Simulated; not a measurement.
# Dielectric function and optical constants of FeS2 (Marcasite)

Wanted: where FeS2 (Marcasite) starts to absorb, how strongly, and its refractive index. The cell comes from an older database entry, whose edges can differ from later determinations, mostly by under a per cent.

Main program and level: unnamed code; DFT, PBE, plane-wave PAW, default files, scalar-relativistic, independent-particle optical response without local fields.

The database entry behind the starting cell differs from later determinations by our own check (an axis about 0.6 % short against later determinations), so it need not match the best structure at ambient conditions.

### 1. Set-up

Symmetry: Pnnm, No. 58, orthorhombic system. Conventional cell: a = 4.440 Å, b = 5.390 Å, c = 3.370 Å, α = 90.00°, β = 90.00°, γ = 90.00°. Fe has 6 S at 2.21 to 2.24 Å nearest. S has 3 Fe at 2.21 to 2.24 Å and 1 S at 2.25 Å nearest. Farther neighbours and most contacts between anions are not listed.

### 2. Spectrum

The spectrum is a sum over vertical transitions between filled and empty bands at the fixed density, so many empty bands are needed.

input.yaml reads:

```yaml
crystal:
  lattice:
    - [4.44, 0.0, 0.0]
    - [0.0, 5.39, 0.0]
    - [0.0, 0.0, 3.37]
  atoms:
    - { symbol: Fe, position: [0.5, 0.5, 0.5] }
    - { symbol: Fe, position: [0.0, 0.0, 0.0] }
    - { symbol: S, position: [0.703, 0.125, 0.5] }
    - { symbol: S, position: [0.797, 0.625, 0.0] }
    - { symbol: S, position: [0.297, 0.875, 0.5] }
    - { symbol: S, position: [0.203, 0.375, 0.0] }
kpoints:
  mp_grid: { grid: [5, 4, 7] }
scf:
  occupations: { method: fermi_dirac, width: 0.05 }
hamiltonian:
  xc: pbe
  pseudopotentials: { kind: paw }
output:
  optics:
    e_range: [0, 20]
    de: 0.05
    sigma: 0.15
    nscf_kmesh: { grid: [6, 4, 6] }
    bands: { spectra_wanted_up_to: 20 }
```

Run with:

```
$ dft run input.yaml --threads 4 --pin off --max-ram 8192MiB --backend cpu --events-out ev --progress --plain --runs-dir out
```

Numbers of over 12 decimals in the logs are rounded to 6 here.

Log:

```text
Engine: dft, x86_64-unknown-linux-gnu
Pseudopotentials: kind: paw
Pseudopotential: Fe, paw, valence charge 16, recommended cutoff 420 eV (normal), Fe.paw
Pseudopotential: S, paw, valence charge 6, recommended cutoff 420 eV (normal), S.paw
Functional definition: PBE
  parameter kappa = 0.804
  parameter beta = 0.066725
  exchange = pbe_x(kappa = kappa, mu = beta*pi^2/3)
  correlation = pbe_c(beta = beta)
Crystal: 6 atoms, lattice volume = 80.649 Å³
Basis set: ecut = 420 eV, 1587 PW (Γ)
Bands: 34, of which v1, the nominal top of the filled ones, is band 28 counted from 1 (27 counted from 0)
Symmetry: 8 space group operations
Space group: Pnnm (ITA 58), of the structure as read, at distance tolerance 4.3e-5 Å
k-points: 36 of 140
Non-local potential: Fe, projectors of the file, l = 0: 3, l = 1: 2, l = 2: 3, l = 3: 1
Non-local potential: S, projectors of the file, l = 0: 2, l = 1: 2, l = 2: 2
PAW form: soft (Blöchl's): semilocal exchange-correlation on the pseudo side does not see the compensation charge
PAW one-centre angular grid: Fe, 590 points (default); XC on 64 Gauss nodes
PAW one-centre angular grid: S, 110 points (default); XC on 64 Gauss nodes
Initial density: superposition of atomic densities (neutral atoms: chi_scale 0, normalization atom), corrected by the library's trained network
Initial wavefunctions: pseudopotential atomic-orbital guess
Functional: x = pbe(κ = 0.804, μ = 0.219515), c = pbe(β = 0.066725)
SCF iter   1: F=—  HF=-12572.408959 eV  |F-HF|=—  |Δ(HF+E_count)|=         —  Δρ=6.43e-3  dr2=1.04e-2  ethr=1.77e-3  ⟨swp⟩=6.6  Hψ=5141  notcnv=0
preconditioner: auto → Resta (q_TF=auto, 2.567 Å⁻¹)  ε∞=13.2  [insulator: Δε(μ)=0.846 eV  Ē_g=7.492 eV  σ=0.050 eV  W_gap=1.00  n_scr=20 (ndim 8)  ℏωp=26.2 eV  f_vac=0.000  D(μ)=0.00/eV (n_scr^D=0)  ε∞_Penn≈13.2]
SCF iter   2: F=—  HF=-12572.405258 eV  |F-HF|=—  |Δ(HF+E_count)|=   3.70e-3  Δρ=3.13e-3  dr2=2.65e-3  ethr=1.85e-5  ⟨swp⟩=2.1  Hψ=2077  notcnv=0
SCF iter   3: F=—  HF=-12572.405252 eV  |F-HF|=—  |Δ(HF+E_count)|=   6.03e-6  Δρ=5.53e-4  dr2=1.76e-4  ethr=4.74e-6  ⟨swp⟩=2.1  Hψ=1936  notcnv=0
SCF iter   4: F=—  HF=-12572.405254 eV  |F-HF|=—  |Δ(HF+E_count)|=   1.79e-6  Δρ=1.10e-4  dr2=7.54e-6  ethr=3.15e-7  ⟨swp⟩=2.4  Hψ=1805  notcnv=0
SCF iter   5: F=—  HF=-12572.405258 eV  |F-HF|=—  |Δ(HF+E_count)|=   4.15e-6  Δρ=4.37e-5  dr2=1.33e-6  ethr=1.35e-8  ⟨swp⟩=2.0  Hψ=1891  notcnv=0
SCF iter   6: F=—  HF=-12572.405258 eV  |F-HF|=—  |Δ(HF+E_count)|=   2.34e-7  Δρ=1.05e-5  dr2=6.95e-8  ethr=2.38e-9  ⟨swp⟩=2.0  Hψ=1759  notcnv=0
SCF iter   7: F=—  HF=-12572.405258 eV  |F-HF|=—  |Δ(HF+E_count)|=   1.65e-8  Δρ=2.70e-6  dr2=3.88e-9  ethr=1.24e-10  ⟨swp⟩=2.8  Hψ=1948  notcnv=0
SCF iter   8: F=—  HF=-12572.405258 eV  |F-HF|=—  |Δ(HF+E_count)|=   1.55e-9  Δρ=7.73e-7  dr2=4.61e-10  ethr=6.93e-12  ⟨swp⟩=2.5  Hψ=2039  notcnv=0
SCF iter   9: F=—  HF=-12572.405258 eV  |F-HF|=—  |Δ(HF+E_count)|=  2.80e-10  Δρ=1.50e-7  dr2=1.86e-11  ethr=1.00e-12  ⟨swp⟩=2.0  Hψ=1752  notcnv=0
SCF iter  10: F=-12572.405258 eV  HF=-12572.405258 eV  |F-HF|=3.64e-12  |Δ(HF+E_count)|=    0.00e0  Δρ=9.76e-8  dr2=6.72e-12  ethr=1.00e-12  ⟨swp⟩=2.2  Hψ=2387  notcnv=0
SCF 1 converged in 10 iterations: F = -12572.405258 eV  dr2 = 6.72e-12
  greatest PAW one-centre occupation: 1.000 electrons in one spin orbital (limit 2), on the Fe atom at site 1 (counted from 0), in its partial waves of l = 0
NSCF: frozen V_eff on 48 k-points
output.optics: what the bands over the 77 summed would add to eps1, eps2 and the energy-loss function is held between a lower and an upper bound (9 Lanczos steps). eps1, eps2 and their loss function (loss_summed_bands) are given on every row as the summed bands alone make them. Along an axis, on a row where the two bounds hold the loss function to about 1 % of the greater of itself and 0.5 % of |1/eps|, its cell (loss_completed) is given, with the completed eps1 and eps2 that it is formed of (a cell that is left empty reads nan in the table and null in the record). The two bounds hold it so along every axis on all 401 rows up to 20.000 eV. [rest of the remark cut]
SCF converged after 10 iterations
Free energy (F): -12572.405258 eV
Harris-Foulkes:  -12572.405258 eV  (|F-HF|=3.64e-12)
Internal energy: -12572.405241 eV  (E = F + TS)
E sigma→0 (E₀):  -12572.405250 eV
Entropy (-TS):   -0.000017 eV (-0.003 meV/atom)
Fermi energy:    13.178829 eV
--- Per-component energies (eV) ---
  E_band       = -481.981413
  E_kinetic    = 1147.280273
  E_local      = -6145.434353  (includes V_loc(G=0)·N_el)
  E_nonlocal   = 540.296384
  E_hartree    = 2623.726843
  E_xc         = -630.501087
  E_vxc        = -662.430897  (∫ρ·V_xc dr)
  E_paw        = -5128.632046  (= ΣΔE_a)
  E_vpaw       = -609.148387  (= ΣTr[D̂ρ^β])
  E_aug_tail   = 0.001657  (compensation charges beyond the density's cutoff)
  E_ewald      = -4979.142911
  E_smearing   = -0.000017  (= −TS)
  E_closure    = 0.000000  (closes the sum)
  Σ components = -12572.405258   (vs F -12572.405258, Δ=0.00e0)
--- Band table (eV; the first three rows and the last of 36) ---
  k-point 0: bands = [... 24 lower, 11.7067, 11.8910, 11.9299, 12.1987, 13.8621, 14.1345, 15.3848, 15.7990, ... 2 higher]
  k-point 1: bands = [... 24 lower, 11.7461, 11.8064, 12.3909, 12.4244, 14.1130, 14.2032, 15.0880, 15.5318, ... 2 higher]
  k-point 2: bands = [... 24 lower, 11.6531, 11.7634, 12.5143, 12.6450, 14.1869, 14.3195, 14.3613, 15.0770, ... 2 higher]
  k-point 35: bands = [... 24 lower, 11.9677, 11.9677, 12.3215, 12.3215, 14.3295, 14.3295, 14.6533, 14.6533, ... 2 higher]
```

Elapsed: 35 s, on 4 threads of Intel Xeon Platinum 8488C (Sapphire Rapids), shared host; peak memory 1.7 GiB; 2.2 min of CPU time.

This run has no spin polarisation, although Fe can carry a moment.

This step gave:

| Quantity | Value |
| --- | --- |
| electronic dielectric constant ε∞, mean over x, y and z (by symmetry where fewer were run) | 20.59 |
| absorption onset, first axis (α over 10⁴ cm⁻¹, or the direct gap if that lies higher) | 1.202 eV |
| main peak of Im epsilon, first axis | 2.664 eV |
| photocurrent from vertical transitions in a film 500 nm thick on a perfect mirror (two passes), AM1.5G, no front reflection, all carriers collected | 39.88 mA/cm² |
| least direct gap on the mesh | 1.202 eV |
| bands summed | 77 |
| spectra valid up to | 28.81 eV |
| program's estimate of the k-sum error in Im epsilon | 0.04 % |
| electrons in the f-sum | 32.56 |

The Im ε has structure finer than the step of the table below, so its rows give means over 0.5 eV, whole bins alone (the curve runs from 0 to 20 eV). Peaks (eV: height): E ∥ x 1.35: 16.1, 2.65: 28.5; E ∥ y 2.65: 34.0, 9.25: 8.27; E ∥ z 2.30: 24.5, 4.00: 18.8, 10.00: 7.79.

The Im ε by photon energy; means over each step:

| photon energy (eV) | E ∥ x | E ∥ y | E ∥ z |
| --- | --- | --- | --- |
| 0.5 | 1.2e-4 | 0 | 3.8e-5 |
| 1.0 | 3.77 | 1.26 | 2.02 |
| 1.5 | 14.0 | 7.05 | 9.13 |
| 2.0 | 17.2 | 19.3 | 16.4 |
| 2.5 | 26.5 | 31.5 | 21.7 |
| 3.0 | 24.4 | 25.9 | 19.9 |
| 3.5 | 17.1 | 16.6 | 15.8 |
| 4.0 | 15.6 | 14.4 | 17.1 |
| 4.5 | 12.1 | 11.7 | 9.25 |
| 5.0 | 11.0 | 11.1 | 7.11 |
| 5.5 | 11.3 | 9.43 | 7.28 |
| 6.0 | 8.81 | 7.45 | 6.54 |
| 6.5 | 8.40 | 6.11 | 5.51 |
| 7.0 | 6.83 | 4.85 | 4.63 |
| 7.5 | 5.84 | 4.48 | 5.42 |
| 8.0 | 5.83 | 4.31 | 5.25 |
| 8.5 | 6.06 | 4.56 | 4.13 |
| 9.0 | 5.53 | 7.00 | 3.95 |
| 9.5 | 5.80 | 7.28 | 5.95 |
| 10.0 | 5.22 | 7.32 | 7.68 |
| 10.5 | 4.66 | 6.86 | 6.79 |
| 11.0 | 4.63 | 5.16 | 5.55 |
| 11.5 | 4.10 | 3.82 | 4.71 |
| 12.0 | 3.15 | 2.84 | 4.81 |
| 12.5 | 2.62 | 2.65 | 4.20 |
| 13.0 | 2.46 | 2.79 | 3.69 |
| 13.5 | 2.25 | 2.46 | 3.45 |
| 14.0 | 1.87 | 2.20 | 2.90 |
| 14.5 | 1.61 | 2.00 | 2.35 |
| 15.0 | 1.35 | 1.74 | 1.94 |
| 15.5 | 1.24 | 1.47 | 1.65 |
| 16.0 | 1.12 | 1.21 | 1.39 |
| 16.5 | 0.981 | 1.02 | 1.18 |
| 17.0 | 0.826 | 0.877 | 1.00 |
| 17.5 | 0.708 | 0.772 | 0.912 |
| 18.0 | 0.645 | 0.700 | 0.753 |
| 18.5 | 0.617 | 0.562 | 0.665 |
| 19.0 | 0.587 | 0.483 | 0.548 |
| 19.5 | 0.515 | 0.455 | 0.466 |

Table of Re ε by photon energy:

| photon energy (eV) | E ∥ x | E ∥ y | E ∥ z |
| --- | --- | --- | --- |
| 0.0 | 22.3 | 20.7 | 18.7 |
| 0.5 | 23.5 | 21.5 | 19.5 |
| 1.0 | 31.0 | 25.7 | 24.4 |
| 1.5 | 22.7 | 27.7 | 21.7 |
| 2.0 | 22.7 | 33.3 | 26.4 |
| 2.5 | 18.0 | 18.9 | 10.3 |
| 3.0 | 4.39 | -0.0346 | 7.37 |
| 3.5 | 2.10 | 0.152 | 1.73 |
| 4.0 | -1.07 | -1.14 | 0.784 |
| 4.5 | -0.167 | -0.405 | -4.08 |
| 5.0 | 1.90 | -0.412 | 0.0873 |
| 5.5 | -1.86 | -2.04 | 0.659 |
| 6.0 | -1.44 | -2.06 | -0.260 |
| 6.5 | -1.32 | -1.67 | 0.0142 |
| 7.0 | -2.10 | -1.18 | 0.639 |
| 7.5 | -1.13 | 0.0933 | 1.89 |
| 8.0 | -0.657 | 0.852 | 0.176 |
| 8.5 | -0.929 | 1.78 | 0.513 |
| 9.0 | -1.11 | 2.77 | 2.25 |
| 9.5 | -0.997 | -0.596 | 3.49 |
| 10.0 | -1.83 | -0.0996 | 0.851 |
| 10.5 | -1.74 | -2.88 | -0.871 |
| 11.0 | -1.80 | -3.37 | -1.58 |
| 11.5 | -2.80 | -3.24 | -1.31 |
| 12.0 | -2.54 | -2.55 | -1.45 |
| 12.5 | -2.24 | -1.80 | -2.03 |
| 13.0 | -1.87 | -1.84 | -1.88 |
| 13.5 | -2.02 | -1.93 | -2.02 |
| 14.0 | -1.85 | -1.81 | -2.32 |
| 14.5 | -1.72 | -1.69 | -2.17 |
| 15.0 | -1.53 | -1.71 | -2.00 |
| 15.5 | -1.34 | -1.67 | -1.82 |
| 16.0 | -1.23 | -1.45 | -1.68 |
| 16.5 | -1.15 | -1.34 | -1.54 |
| 17.0 | -0.998 | -1.16 | -1.28 |
| 17.5 | -0.867 | -1.01 | -1.18 |
| 18.0 | -0.718 | -0.910 | -1.07 |
| 18.5 | -0.583 | -0.793 | -0.919 |
| 19.0 | -0.531 | -0.651 | -0.822 |
| 19.5 | -0.472 | -0.515 | -0.675 |
| 20.0 | -0.372 | -0.417 | -0.545 |

Values under 1 per cm are given as 1. The absorption coefficient by photon energy:

| photon energy (eV) | E ∥ x (1/cm) | E ∥ y (1/cm) | E ∥ z (1/cm) |
| --- | --- | --- | --- |
| 0.000 | 1 | 1 | 1 |
| 0.500 | 1 | 1 | 1 |
| 1.000 | 12524 | 3930 | 6468 |
| 1.500 | 2.1e5 | 92221 | 1.5e5 |
| 2.000 | 3.4e5 | 3.2e5 | 3.0e5 |
| 2.500 | 6.9e5 | 7.6e5 | 6.7e5 |
| 3.000 | 9.9e5 | 1.1e6 | 8.3e5 |
| 3.500 | 9.6e5 | 1.0e6 | 9.5e5 |
| 4.000 | 1.2e6 | 1.1e6 | 1.2e6 |
| 4.500 | 1.1e6 | 1.1e6 | 1.2e6 |
| 5.000 | 1.1e6 | 1.2e6 | 9.6e5 |
| 5.500 | 1.4e6 | 1.3e6 | 1.0e6 |
| 6.000 | 1.4e6 | 1.3e6 | 1.1e6 |
| 6.500 | 1.5e6 | 1.3e6 | 1.1e6 |
| 7.000 | 1.5e6 | 1.2e6 | 9.9e5 |
| 7.500 | 1.4e6 | 1.2e6 | 1.1e6 |
| 8.000 | 1.5e6 | 1.1e6 | 1.3e6 |
| 8.500 | 1.6e6 | 1.1e6 | 1.2e6 |
| 9.000 | 1.7e6 | 1.4e6 | 9.6e5 |
| 9.500 | 1.8e6 | 1.9e6 | 1.2e6 |
| 10.000 | 1.9e6 | 2.0e6 | 1.9e6 |
| 10.500 | 1.9e6 | 2.4e6 | 2.1e6 |
| 11.000 | 2.1e6 | 2.4e6 | 2.1e6 |
| 11.500 | 2.3e6 | 2.4e6 | 2.0e6 |
| 12.000 | 2.2e6 | 2.2e6 | 2.2e6 |
| 12.500 | 2.1e6 | 2.0e6 | 2.3e6 |
| 13.000 | 2.1e6 | 2.1e6 | 2.3e6 |
| 13.500 | 2.2e6 | 2.2e6 | 2.4e6 |
| 14.000 | 2.1e6 | 2.2e6 | 2.5e6 |
| 14.500 | 2.1e6 | 2.2e6 | 2.4e6 |
| 15.000 | 2.0e6 | 2.2e6 | 2.3e6 |
| 15.500 | 2.0e6 | 2.2e6 | 2.3e6 |
| 16.000 | 1.9e6 | 2.1e6 | 2.2e6 |
| 16.500 | 1.9e6 | 2.1e6 | 2.2e6 |
| 17.000 | 1.8e6 | 2.0e6 | 2.1e6 |
| 17.500 | 1.8e6 | 1.9e6 | 2.1e6 |
| 18.000 | 1.7e6 | 1.9e6 | 2.0e6 |
| 18.500 | 1.6e6 | 1.8e6 | 1.9e6 |
| 19.000 | 1.6e6 | 1.6e6 | 1.8e6 |
| 19.500 | 1.5e6 | 1.5e6 | 1.7e6 |
| 20.000 | 1.4e6 | 1.4e6 | 1.6e6 |

Refractive index n and extinction k against photon energy:

| photon energy (eV) | n, E ∥ x | k, E ∥ x | n, E ∥ y | k, E ∥ y |
| --- | --- | --- | --- | --- |
| 0 | 4.72 | 0 | 4.55 | 0 |
| 1 | 5.57 | 0.124 | 5.07 | 0.0388 |
| 2 | 5.05 | 1.66 | 5.98 | 1.58 |
| 3 | 3.86 | 3.24 | 3.56 | 3.56 |
| 4 | 2.71 | 2.90 | 2.57 | 2.78 |
| 5 | 2.52 | 2.11 | 2.30 | 2.39 |
| 6 | 1.94 | 2.28 | 1.69 | 2.21 |
| 7 | 1.57 | 2.13 | 1.37 | 1.75 |
| 8 | 1.63 | 1.82 | 1.63 | 1.35 |
| 9 | 1.49 | 1.83 | 2.28 | 1.57 |
| 10 | 1.36 | 1.92 | 1.92 | 1.94 |
| 11 | 1.26 | 1.84 | 1.19 | 2.19 |
| 12 | 0.868 | 1.82 | 0.790 | 1.78 |
| 13 | 0.788 | 1.58 | 0.874 | 1.61 |
| 14 | 0.622 | 1.49 | 0.725 | 1.53 |
| 15 | 0.498 | 1.33 | 0.600 | 1.44 |
| 16 | 0.461 | 1.20 | 0.467 | 1.29 |
| 17 | 0.385 | 1.07 | 0.383 | 1.14 |
| 18 | 0.352 | 0.917 | 0.351 | 1.02 |
| 19 | 0.360 | 0.813 | 0.281 | 0.854 |
| 20 | 0.328 | 0.693 | 0.294 | 0.709 |

The reflectivity at normal incidence has structure finer than the step of the table below, so its rows give means over 0.5 eV, whole bins alone (the curve runs from 0 to 20 eV). Peaks (eV: height): E ∥ x 1.20: 51.3, 2.75: 55.1, 3.95: 51.5, 5.50: 48.0, 12.05: 48.9, 14.90: 50.7, 17.45: 50.3; E ∥ y 2.80: 59.0, 11.65: 52.9, 18.40: 53.9; E ∥ z 2.30: 52.2, 4.30: 57.1, 7.85: 32.0, 19.05: 55.4.

The reflectivity at normal incidence by photon energy; means over each step:

| photon energy (eV) | E ∥ x (%) | E ∥ y (%) | E ∥ z (%) |
| --- | --- | --- | --- |
| 0.5 | 43.4 | 41.7 | 39.9 |
| 1.0 | 48.4 | 45.0 | 44.0 |
| 1.5 | 48.3 | 47.7 | 45.0 |
| 2.0 | 49.4 | 53.1 | 49.5 |
| 2.5 | 53.8 | 56.7 | 50.1 |
| 3.0 | 54.5 | 57.4 | 49.5 |
| 3.5 | 49.1 | 50.7 | 47.0 |
| 4.0 | 49.8 | 49.3 | 51.3 |
| 4.5 | 45.8 | 45.7 | 50.9 |
| 5.0 | 41.8 | 45.4 | 37.2 |
| 5.5 | 47.0 | 46.6 | 35.7 |
| 6.0 | 43.7 | 44.5 | 36.0 |
| 6.5 | 43.2 | 41.1 | 32.4 |
| 7.0 | 43.3 | 36.1 | 26.9 |
| 7.5 | 38.1 | 29.1 | 27.1 |
| 8.0 | 35.6 | 25.1 | 30.2 |
| 8.5 | 37.1 | 23.4 | 24.9 |
| 9.0 | 37.2 | 30.9 | 20.3 |
| 9.5 | 37.9 | 37.7 | 26.8 |
| 10.0 | 41.2 | 38.1 | 35.8 |
| 10.5 | 40.5 | 46.7 | 39.0 |
| 11.0 | 41.0 | 50.0 | 40.1 |
| 11.5 | 47.5 | 52.1 | 37.7 |
| 12.0 | 48.7 | 50.3 | 38.6 |
| 12.5 | 47.9 | 43.6 | 42.1 |
| 13.0 | 45.1 | 42.7 | 41.7 |
| 13.5 | 47.6 | 45.1 | 43.3 |
| 14.0 | 48.9 | 45.3 | 47.5 |
| 14.5 | 49.7 | 45.6 | 49.2 |
| 15.0 | 50.0 | 48.1 | 50.3 |
| 15.5 | 48.2 | 50.5 | 51.0 |
| 16.0 | 48.2 | 51.2 | 52.0 |
| 16.5 | 49.3 | 52.6 | 52.8 |
| 17.0 | 49.8 | 52.4 | 52.1 |
| 17.5 | 49.7 | 51.6 | 51.9 |
| 18.0 | 47.1 | 51.4 | 53.8 |
| 18.5 | 43.6 | 53.5 | 53.0 |
| 19.0 | 42.6 | 52.3 | 54.9 |
| 19.5 | 43.1 | 48.5 | 54.3 |

At chosen wavelengths:

| wavelength (nm) | n x | k x | R (%) x | 1/α x | n y | k y | R (%) y | 1/α y |
| --- | --- | --- | --- | --- | --- | --- | --- | --- |
| 1550 | 5.11 | 0.001 | 45.2 | 124 µm | 4.81 | 0.000 | 43.0 | 577 µm |
| 1064 | 5.90 | 0.800 | 51.1 | 106 nm | 5.31 | 0.301 | 46.8 | 281 nm |
| 800 | 4.94 | 1.285 | 46.5 | 50 nm | 5.37 | 0.616 | 47.5 | 103 nm |
| 532 | 5.31 | 2.258 | 52.7 | 19 nm | 5.48 | 2.626 | 55.2 | 16 nm |
| 450 | 4.42 | 3.154 | 55.0 | 11 nm | 4.50 | 3.677 | 58.9 | 9.7 nm |
| 365 | 3.10 | 2.804 | 49.7 | 10 nm | 2.86 | 2.960 | 51.7 | 9.8 nm |
| 248 | 2.52 | 2.110 | 40.2 | 9.4 nm | 2.30 | 2.388 | 44.6 | 8.3 nm |

Rows near the edge hang on the gap, which this functional as a rule makes too small, and phonon-assisted absorption is left out.

A polished face would reflect 53 % of daylight and look light grey (CIE x = 0.308, y = 0.327 under D65).

The f-sum over the summed bands holds 32.6 of the cell's 56 electrons outside the frozen cores. Up to 20 eV the strength has a mean oscillator energy of 4.6 eV, well above the main peak, so higher transitions carry much of it.

### 3. What came out

| Property | Result |
| --- | --- |
| electronic dielectric constant ε∞, mean over x, y and z (by symmetry where fewer were run) (independent particles) | 20.6 |
| absorption onset, first axis (α over 10⁴ cm⁻¹, or the direct gap if that lies higher) | 1.20 eV |
| main peak of Im epsilon, first axis | 2.66 eV |
| photocurrent from vertical transitions in a film 500 nm thick on a perfect mirror (two passes), AM1.5G, no front reflection, all carriers collected | 39.9 mA/cm² |

**Reading.** At this level (PBE, independent particles) FeS2 has a mean ε∞ = 20.6 and n = 5.11 at 1550 nm (E ∥ x); absorption sets in near 1.2 eV, and Im ε peaks at 2.7 eV (E ∥ x). Lines 0.15 eV wide carry a tail of absorption under the direct gap, past the threshold already at 0.98 eV. Absorption passes 10⁴ cm⁻¹ from the direct gap on, 1.20 eV, in the infrared, so it absorbs across the visible. Distinct maxima of Im ε, read by a parabola through the highest points, lie at 1.36 eV (16), 2.66 eV (28), 3.83 eV (18) and 5.27 eV (13) for E ∥ x. The static values by axis are 22.31 (x), 20.73 (y), 18.72 (z). The f-sum over the summed bands holds 32.6 of the cell's 56 electrons outside the frozen cores. Up to 20 eV the strength has a mean oscillator energy of 4.6 eV, well above the main peak, so higher transitions carry much of it. A polished face would reflect 53 % of daylight and look light grey (CIE x = 0.308, y = 0.327 under D65). Excitons and phonon-assisted transitions are missing, and so are local fields; PBE gaps are as a rule too small, which pulls the onset down and ε∞ up. In the base run ε includes the program's bounded estimate of what the bands above those summed add. The run has no spin polarisation; magnetic order or correlation, untested here, could change the spectrum.

[Logs are printed without paths, hosts, clocks, repeated set-up lines and the standing remarks that a program may print on its own settings, such as how far it seeks lower states.]

[Hosts, paths, dates, database ids (printed as entryN), source tags and the programs' standing remarks are cut or masked in the printed files.]
